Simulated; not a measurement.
## P_Ga in GaP (F-43m), charge +1

One charge state (+1) of a antisite in GaP (F-43m), run in a cell of 250 host atoms with 1 Ga taken out and 1 P put in.

Main program and level: unnamed code; plane-wave PAW DFT, PBEsol; relaxation and single points of a defect supercell at fixed charge in a uniform background.

### 1. The structure

The cell holds 250 atoms: 124 Ga and 126 P. Its edges and angles: a = 19.229 Å, b = 19.229 Å, c = 19.229 Å, α = 60.0°, β = 60.0°, γ = 60.0°. It derives from GaP (space group F-43m). Nearest the centre at fractional (0.400, 0.400, 0.600): P127 at 0.00 Å, P76 at 2.36 Å, P68 at 2.36 Å, P116 at 2.36 Å, P66 at 2.36 Å, Ga125 at 3.85 Å, Ga175 at 3.85 Å, Ga135 at 3.85 Å. The cell carries charge +1.

Known beforehand: the electronic dielectric constant, 10.63, and the static one, 12.62, computed on the host (DFPT, PBEsol).

The cell's shortest repeat is 19.2 Å.

Spin is on, and the cell's moment is fixed at 1 μB.

### 2. Relaxation, PBEsol

Random displacements of about 0.04 Å break the site symmetry at the start, so that the relaxation can reach a distorted minimum if there is one. Forces are taken at the zone centre alone. The cell holds 1 electron fewer than the neutral one, with a uniform background that keeps it neutral on the whole. The electron count is odd, so at least one spin is unpaired; this run locks the moment at 1 μB.

File qp1_M1.relax/input.yaml:

```yaml
crystal:
  lattice:
    - [0.0, 2.71944326, 2.71944326]
    - [2.71944326, 0.0, 2.71944326]
    - [2.71944326, 2.71944326, 0.0]
  atoms:
    - { symbol: Ga, position: [0.0, 0.0, 0.0] }
    - { symbol: P, position: [0.75, 0.75, 0.75] }
  supercell: [5, 5, 5]
  defects: [{ substitution: { at: 126, symbol: P } }]
total_charge: 1
basis:
  ecutwfc: 420
  xc_grid: 2
hamiltonian:
  xc: pbesol
  pseudopotentials: { kind: paw, paw: { folder: soft_1 }, xc_functional: pbe }
kpoints:
  mp_grid: { grid: [1, 1, 1] }
magnetization:
  spin_polarized: true
  initial_magnetization: 1
  spin_locking: { lock_magnetization: hard }
scf:
  occupations: { method: fixed }
  max_iter: 100
output:
  forces: true
  charged_corrections:
    epsilon: 10.63
    static_epsilon: 12.62
    defect_position: [0.4, 0.4, 0.6]
relax:
  f_tol: 0.02
  max_steps: 60
  random_displacement: { amplitude: 0.04, seed: 412 }
checkpoint:
  write: "../qp1_M1.relax.run"
  compress: false
  write_wavefunctions: true
  write_every: 100000
```

Command:

```sh
> dft run input.yaml --threads 32 --pin off --max-ram 84787MiB --backend cuda --events-out ev --progress --plain --runs-dir out --max-vram 78GiB
```

Numbers of over 12 decimals in the logs are rounded to 6 here.

What it wrote:

```text
[... repeated set-up lines and file paths are left out, and long positions are rounded to six places ...]
Engine: dft, aarch64-unknown-linux-gnu
Pseudopotentials: kind: paw
Pseudopotential: Ga, paw, valence charge 13, recommended cutoff 420 eV (normal), soft_1/Ga.paw
Pseudopotential: P, paw, valence charge 5, recommended cutoff 420 eV (normal), soft_1/P.paw
Functional definition: PBEsol
  exchange = pbesol_x
  correlation = pbesol_c
[...]
Crystal: 250 atoms, lattice volume = 5027.823 Å³
Basis set: ecut = 420 eV, 98213 PW (Γ), exchange–correlation on 270×270×270 points (8 copies of the dense FFT grid, shifted against one another)
Bands: 1371, of which v1, the nominal top of the filled ones, is band 1121 counted from 1 (1120 counted from 0)
Symmetry: 1 space group operations
k-points: 1
Non-local potential: Ga, projectors of the file, l = 0: 2, l = 1: 2, l = 2: 3, l = 3: 1
Non-local potential: P, projectors of the file, l = 0: 2, l = 1: 2, l = 2: 1
PAW form: soft (Blöchl's): semilocal exchange-correlation on the pseudo side does not see the compensation charge
PAW frozen core: Ga, regenerated for the run's functional, and the local potential with it (the file was generated under x = pbe(κ = 0.804, μ = 0.219515), c = pbe(β = 0.066725))
PAW frozen core: P, regenerated for the run's functional, and the local potential with it (the file was generated under x = pbe(κ = 0.804, μ = 0.219515), c = pbe(β = 0.066725))
PAW one-centre angular grid: Ga, 590 points (default); XC on 64 Gauss nodes
PAW one-centre angular grid: P, 110 points (default); XC on 64 Gauss nodes
Initial density: superposition of atomic densities (chi_scale 0.1, normalization cell)
Starting moments: Σ|m| = 1 μB on 250 of 250 sites
Initial wavefunctions: pseudopotential atomic-orbital guess
[...]
Functional: x = pbesol(κ = 0.804, μ = 0.123457), c = pbesol(β = 0.046)
SCF iter   1: F=—  HF=-557531.554284 eV  |Δ(HF+E_count)|=         —  Δρ=2.36e-2 (↑2.33e-2 ↓2.36e-2)  dr2=1.13e2  dr2_m=2.33e-2  M=1.000 μB ∫|m|=1.029 μB  Hψ=8396
preconditioner: auto → Resta (q_TF=auto, 2.385 Å⁻¹)  ε∞=4.4  [insulator: Δε(μ)=0.608 eV  Ē_g=13.481 eV  n_scr=1138 (ndim 8)  ℏωp=24.8 eV  f_vac=0.000  ε∞_Penn≈4.4]
spin=Collinear: Resta preconditioning applied to the charge; magnetization (m = ρ↑ − ρ↓) channel mixes plain (no charge-response kernel on spin).
SCF iter   2: F=—  HF=-557512.550851 eV  |Δ(HF+E_count)|=    1.90e1  Δρ=1.75e-2 (↑1.73e-2 ↓1.75e-2)  dr2=5.26e1  dr2_m=1.43e-2  M=1.000 μB ∫|m|=1.030 μB  Hψ=3788
[...]
SCF iter   9: F=-557501.284642 eV  HF=-557501.284640 eV  |Δ(HF+E_count)|=   1.17e-5  Δρ=6.32e-6 (↑6.28e-6 ↓6.32e-6)  dr2=4.72e-6  dr2_m=3.85e-9  M=1.000 μB ∫|m|=1.120 μB  Hψ=9470
SCF 1 converged in 9 iterations: F = -557501.284642 eV  dr2 = 4.72e-6
  greatest PAW one-centre occupation: 0.994 electrons in one spin orbital (limit 2), on the Ga atom at site 118 (counted from 0), in its partial waves of l = 2
relax step   1: F+E_penalty+E_count = -557501.28464160 eV  Δ(F+E_penalty+E_count) = +0.000e0 eV  max|allowed force component| = 9.959e-1 eV/Å  Δτ_max = 0.0000 Å  (9 SCF iters, dr2 threshold 1.00e-5 eV, accepted)
[... the SCF cycles and remarks between the steps are left out from here to the last step ...]
relax step   2: F+E_penalty+E_count = -557503.40384356 eV  Δ(F+E_penalty+E_count) = -2.119e0 eV  max|allowed force component| = 3.247e-1 eV/Å  Δτ_max = 0.0549 Å  (6 SCF iters, dr2 threshold 6.20e-5 eV, accepted)
relax step   3: F+E_penalty+E_count = -557503.71854403 eV  Δ(F+E_penalty+E_count) = -3.147e-1 eV  max|allowed force component| = 3.159e-2 eV/Å  Δτ_max = 0.0502 Å  (6 SCF iters, dr2 threshold 6.59e-6 eV, accepted)
[...]
SCF iter   1: F=—  HF=-557503.713110 eV  |Δ(HF+E_count)|=         —  Δρ=1.67e-4 (↑1.66e-4 ↓1.67e-4)  dr2=2.25e-3  dr2_m=2.66e-5  M=1.000 μB ∫|m|=1.125 μB  Hψ=6947
[...]
SCF iter   2: F=—  HF=-557503.712891 eV  |Δ(HF+E_count)|=   2.19e-4  Δρ=1.18e-4 (↑1.18e-4 ↓1.18e-4)  dr2=1.10e-3  dr2_m=1.41e-5  M=1.000 μB ∫|m|=1.125 μB  Hψ=2992
SCF iter   3: F=—  HF=-557503.712788 eV  |Δ(HF+E_count)|=   1.04e-4  Δρ=1.19e-5 (↑1.19e-5 ↓9.89e-6)  dr2=2.59e-5  dr2_m=7.07e-7  M=1.000 μB ∫|m|=1.125 μB  Hψ=4495
SCF iter   4: F=—  HF=-557503.719882 eV  |Δ(HF+E_count)|=   7.09e-3  Δρ=4.34e-6 (↑4.34e-6 ↓4.18e-6)  dr2=3.88e-6  dr2_m=6.35e-8  M=1.000 μB ∫|m|=1.125 μB  Hψ=5019
SCF iter   5: F=—  HF=-557503.719882 eV  |Δ(HF+E_count)|=   4.83e-7  Δρ=1.69e-6 (↑1.68e-6 ↓1.69e-6)  dr2=5.36e-7  dr2_m=6.27e-9  M=1.000 μB ∫|m|=1.125 μB  Hψ=4495
SCF iter   6: F=-557503.719882 eV  HF=-557503.719882 eV  |Δ(HF+E_count)|=   1.52e-7  Δρ=5.84e-7 (↑5.84e-7 ↓5.84e-7)  dr2=8.40e-8  dr2_m=1.19e-9  M=1.000 μB ∫|m|=1.125 μB  Hψ=9474
SCF 4 converged in 6 iterations: F = -557503.719882 eV  dr2 = 8.40e-8
relax step   4: F+E_penalty+E_count = -557503.71988161 eV  Δ(F+E_penalty+E_count) = -1.338e-3 eV  max|allowed force component| = 9.378e-3 eV/Å  Δτ_max = 0.0110 Å  (6 SCF iters, accepted)
[...]
NSCF: frozen V_eff on 1 k-points
the band table was solved once a step of the walk had ended and its energy, with any forces and stress, was formed, with the checks that follow a solve (12486 applications of the Hamiltonian). They found nothing against the state; [...]
SCF converged after 6 iterations
Stability checked in part: among states of this total moment the steps that led to this state did not find it unstable. No probe was made; neither looks for a lower state of another moment (fixed_total_moment; see scf.lower_state_search)
Magnetization: 1.0000 μB (1121.0000 up, 1120.0000 down)
Absolute magnetization: 1.1194 μB (∫|ρ↑−ρ↓|, with the PAW one-centre terms)
Spin contamination: 0.0013 ħ² per cell (⟨S²⟩ above its minimum at these occupations)
Per-site moments (μB) at R_I (Å): [(7.618859312882018e-5, 0.971096), (0.000195706, 0.971262), (4.315341474182538e-6, 0.971029), [... 6 left out ...]
Free energy (F): -557503.719882 eV
Harris-Foulkes:  -557503.719882 eV  (|F-HF|=2.17e-8)
Internal energy: -557503.719882 eV  (E = F + TS)
E sigma→0 (E₀):  -557503.719882 eV
Fermi energy:    7.688175 (↑ 7.688175, ↓ 7.071890) eV
--- Per-component energies (eV) ---
  E_band       = -7345.182436
  E_kinetic    = 22566.194941
  E_local      = -208192.983222  (includes V_loc(G=0)·N_el)
  E_nonlocal   = -7259.922474
  E_hartree    = 125898.705815
  E_xc         = -16894.982656
  E_vxc        = -14662.701720  (∫ρ·V_xc dr)
  E_paw        = -310580.552800  (= ΣΔE_a)
  E_vpaw       = -51593.167029  (= ΣTr[D̂ρ^β])
  E_aug_tail   = -0.027977  (compensation charges beyond the density's cutoff)
  E_ewald      = -163152.969031
  E_core_change = 112.817522  (= ΣΔE_core)
  E_smearing   = -0.000000  (= −TS)
  E_closure    = -0.000000  (closes the sum)
  E_deformation_potential = 13.544057  (in the stress; not in F)
  Σ components = -557503.719882   (vs F -557503.719882, Δ=0.00e0)
--- Forces (eV/Å), atoms counted from 1 ---
  atom   1  Ga    -0.00024644    -0.00102794    -0.00169395
  atom   2  P     -0.00106848     0.00050437    -0.00064055
  [... 4 atoms left out ...]
  [... 244 more lines of this table ...]
  max |Σ_I F_I| component: 2.31e-5 eV/Å
--- Charged-cell corrections in eV (Makov–Payne, q = +1.000 e, ε = 12.620) ---
  F (periodic)     = -557503.719882  (uncorrected; the corrections below are reported, never added to it)
  E_corr1          = +0.096185  (monopole, q²α_M/2εL)
  F Makov-Payne    = -557503.623696  (F + E_corr1; no measured alignment; for a localised charge, not one spread in a band: unchecked)
  no potential alignment in this run, which stands beside a crystal: run the host's input off dft write-host-input, and read the two finished runs by dft place-levels (neither reads a slab, a wire or a sheet, whose cell leaves a vacuum)
--- Band table (eV) ---
  k-point 0 ↑: bands = ["-7.7714", "-7.7368", "-7.7360", "-7.7352", "-7.7201", "-7.7197", "-7.7192", "-7.7181", "-7.7177", "-7.7147", [... rest cut ...]
  k-point 0 ↓: bands = ["-7.7645", "-7.7344", "-7.7337", "-7.7329", "-7.7191", "-7.7186", "-7.7181", "-7.7170", "-7.7166", "-7.7131", [... rest cut ...]
--- Relaxed structure (4 steps of the walk, 4 accepted, 0 SCFs on fresh bases) ---
  F+E_penalty+E_count = -557503.71988161 eV   max|allowed force component| = 9.378e-3 eV/Å
  atoms:
    - { symbol: Ga, position: [-0.000137, -0.000131, 6.856143746487506e-5] }
    - { symbol: P, position: [0.149969, 0.149977, 0.149881] }
    [... 4 atoms left out ...]
  [... 244 more lines of this table ...]
```

The job ended after 18 s (1 × NVIDIA GB200 with 32 threads of Arm Neoverse V2, shared host; peak memory 8 GiB; 68 s of CPU time).

Step by step:

```csv
step,energy less that of the first step (eV),largest force component (eV/Å)
1,0.0000,0.9959
2,-2.1192,0.3247
3,-2.4339,0.0316
4,-2.4352,0.0094
```

The atoms that moved most (Å, from the sites as typed, ahead of the random displacement, the mean shift of all atoms taken out):

```csv
atom,dx,dy,dz,length
P68,-0.023,-0.022,0.022,0.039
P66,0.022,0.022,0.020,0.037
P116,0.021,-0.020,-0.022,0.036
P76,-0.019,0.021,-0.021,0.035
Ga119,-0.033,0.005,-0.005,0.034
Ga87,0.007,-0.006,-0.032,0.034
Ga167,-0.006,0.006,-0.032,0.033
Ga77,0.032,-0.006,-0.006,0.033
```

The largest force component ends at 0.0094 eV/Å, within the tolerance of 0.02 eV/Å. The energy fell by 2.44 eV, counted from the randomly displaced start.

Neighbours of P127 at the end:

```csv
atom,distance (Å)
P68,2.316
P66,2.318
P116,2.319
P76,2.320
Ga125,3.852
Ga79,3.852
Ga129,3.853
Ga175,3.853
Ga119,3.853
Ga135,3.853
Ga117,3.854
Ga177,3.854
Ga167,3.854
Ga77,3.854
Ga137,3.855
Ga87,3.855
```

### 3. Single point on the relaxed structure

File qp1_M1.gamma/input.yaml:

```yaml
crystal:
  checkpoint: "../qp1_M1.relax.run"
  host: checkpoint
total_charge: 1
basis:
  ecutwfc: 420
  xc_grid: 2
hamiltonian:
  xc: pbesol
  pseudopotentials: { kind: paw, paw: { folder: soft_1 }, xc_functional: pbe }
kpoints:
  mp_grid: { grid: [1, 1, 1] }
magnetization:
  spin_polarized: true
  initial_magnetization: 1
  spin_locking: { lock_magnetization: hard }
scf:
  occupations: { method: fixed }
  max_iter: 100
output:
  forces: true
  charged_corrections:
    epsilon: 10.63
    static_epsilon: 12.62
    defect_position: [0.4, 0.4, 0.6]
  eigenvalues: true
checkpoint:
  read: "../qp1_M1.relax.run"
  write: "../qp1_M1.gamma.run"
  compress: false
  write_wavefunctions: false
  write_every: 100000
```

What it wrote:

```text
[...]
crystal.checkpoint: the structure is that of <dir>, a `relax` run, at its step 4: its result, under pbesol at a charge of 1 e; 250 atoms read, 0 with a starting moment; crystal.structure_sha256 for this input is
[...]
device memory: the entry about to start is reckoned to put 29.2 GiB on a device that reports 173.2 GiB free (of which the cap on the GPU budget leaves the run 78.0 GiB)
GPU FFT provider: cuFFT
GPU libraries: cuBLAS 13.8.1, cuFFT 12.4.0, cuSOLVER 12.3.2
GPU matrix products: emulated (plane waves: as basis.precision tells), large ones in fixed point in workspaces of 1.00 GiB
Crystal: 250 atoms, lattice volume = 5027.823 Å³
Basis set: ecut = 420 eV, 98213 PW (Γ), exchange–correlation on 270×270×270 points (8 copies of the dense FFT grid, shifted against one another)
Bands: 1371, of which v1, the nominal top of the filled ones, is band 1121 counted from 1 (1120 counted from 0)
Symmetry: 1 space group operations
[...]
k-points: 1
[...]
Stability of the state it starts from, as read at its close in the collinear treatment: not read negative (Ritz values of 1 − χ₀K, real part plus size of imaginary part, from 1.1 to 1.3, by its mixing steps under no symmetry); [...]
Starting moments: Σ|m| = 1 μB on 250 of 250 sites; this step starts from the density that it was given
[...]
GPU buffer pool allocated for 2460375 grid points (all kernels)
GPU transforms: local potential and band sums: pruned to the plane-wave sphere, on 135×135×135
[...]
SCF iter   1: F=—  HF=-557503.719882 eV  |Δ(HF+E_count)|=         —  Δρ=5.85e-7 (↑5.85e-7 ↓5.84e-7)  dr2=8.41e-8  dr2_m=1.19e-9  M=1.000 μB ∫|m|=1.125 μB  Hψ=6714
[...]
SCF iter   2: F=-557503.719882 eV  HF=-557503.719882 eV  |Δ(HF+E_count)|=   1.41e-8  Δρ=4.43e-7 (↑4.43e-7 ↓4.42e-7)  dr2=4.81e-8  dr2_m=7.13e-10  M=1.000 μB ∫|m|=1.125 μB  Hψ=6240
SCF 1 converged in 2 iterations: F = -557503.719882 eV  dr2 = 4.81e-8
[...]
SCF converged after 2 iterations
[...]
Magnetization: 1.0000 μB (1121.0000 up, 1120.0000 down)
Absolute magnetization: 1.1194 μB (∫|ρ↑−ρ↓|, with the PAW one-centre terms)
[...]
Per-site moments (μB) at R_I (Å): [(7.620145429102481e-5, 0.971096), (0.000195701, 0.971262), (4.319119704209786e-6, 0.971029), [... 6 left out ...]
Free energy (F): -557503.719882 eV
[...]
Internal energy: -557503.719882 eV  (E = F + TS)
E sigma→0 (E₀):  -557503.719882 eV
Fermi energy:    7.688176 (↑ 7.688176, ↓ 7.071890) eV
[...]
--- Forces (eV/Å), atoms counted from 1 ---
  atom   1  Ga    -0.00024785    -0.00102857    -0.00169565
  atom   2  P     -0.00106757     0.00050492    -0.00064070
  [... 4 atoms left out ...]
  [... 244 more lines of this table ...]
  max |Σ_I F_I| component: 1.62e-5 eV/Å
--- Charged-cell corrections in eV (Makov–Payne, q = +1.000 e, ε = 10.630 of the electrons, 12.620 with the ions) ---
[...]
E_corr1          = +0.114192  (monopole, q²α_M/2εL)
  F Makov-Payne    = n/a  (the rows are of the electrons' constant alone; dft place-levels tells what screens the charge)
[...]
--- Band table (eV) ---
[...]
```

The job ended after 5 s (1 × NVIDIA GB200 with 32 threads; peak memory 4.7 GiB).

The largest moments in the atoms' spheres: P127 0.11, P76 0.06, P116 0.06, P66 0.06, P68 0.06, P56 0.01 μB.

(Continued in part 2 of 2.)

[Logs are printed without paths, hosts, clocks, repeated set-up lines and the standing remarks that a program may print on its own settings, such as how far it seeks lower states.]

[Hosts, paths, dates, database ids (printed as entryN), source tags and the programs' standing remarks are cut or masked in the printed files.]

[A defect's name tells the site on which it was built; relaxed atoms can leave that site.]

[For some hosts the program warned that the k-mesh of the response run may be too coarse for force constants and the static dielectric constant; such warnings are not shown here.]
